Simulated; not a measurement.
A T-TiTe2 monolayer in a cell of 4 units: does it distort?. The cell holds 12 atoms: 8 Te and 4 Ti. Cell: a = 7.554 Å, b = 7.554 Å, c = 18.415 Å, α = 90.0°, β = 90.0°, γ = 120.0°. It derives from TiTe2. How the cell was made: rattled sheet; phase: T; cells: 4; start displacement (Å): 0.12. Regions: L1, 4 atoms (4 Te); L2, 4 atoms (4 Ti); L3, 4 atoms (4 Te). Vacuum lies along c. The calculation used DFT, LDA, plane-wave PAW, default files, scalar-relativistic, with cutoff 420 eV, 6×6×1 k-mesh, Fermi-Dirac occupations, smearing width 0.02 eV, photon energies (21.2, 100, 1486.7, 9251.7) eV, gaussian fwhm 0.45 eV, lorentzian fwhm at zero 0.1 eV, lorentzian slope 0.05 eV per eV, sample temperature 20 K, light linear, analyser angle 30 deg from the beam (unpolarised) or the polarisation (linear), emission gaussian fwhm 0.3 eV, emission angle 75 deg from the normal, DOS method Gaussian, spectral half width 0.1 eV, supercell matrix ([2, 0, 0], [0, 2, 0], [0, 0, 1]), primitive lattice ([3.777, 0.0, 0.0], [-1.8885, 3.270978, 0.0], [0.0, 0.0, 18.415349]) Å, paw, PAW set soft 2 in one of its runs. The least gap of the main run, on its meshes and path is under 0.05 eV or none, the weight of the stored levels near the edges (6 eV each way at most) held by levels of under half a state is 4 %, in 1.1 levels a point and the work function, upper face is 5.19 eV. The strongest listed peak within 13 eV of the zero, at 1486.7 eV is 10.6 eV binding, mostly Te 5s and the strongest listed peak within 13 eV of the zero, at 21.2 eV is 1.8 eV binding, mostly Te 5p. The Ti 3d centre of the filled part is -2.49 eV (2.9 states an atom). It took 3 runs, 8.5 min in all on 8 threads of Arm Neoverse V2, shared host (the runs of this entry). In a T-TiTe2 monolayer in a cell of 4 units, 90 % of the unfolded weight of the stored levels near the edges (6 eV each way at most) lies in levels of weight 0.8 or more, which follow one band of the small cell, and 4 % in levels under 0.5; close or degenerate levels can share a band's weight without a visible splitting, and the cell has no clear gap on its mesh. At 21.2 eV the valence spectrum has its highest listed peaks within 10.8 eV at 1.8 eV (Te 5p) and 3.6 eV (Te 5p). The program's warnings: xc potential rough in thin density. Spin–orbit coupling is left out, which matters for the heavy atoms here.

[Hosts, paths, dates, database ids (printed as entryN), source tags and the programs' standing remarks are cut or masked in the printed files.]

[Maps of the electrostatic potential energy from the program leave out the sawtooth potential of an applied field or a dipole correction, so their vacuum need not be flat; work functions include it.]
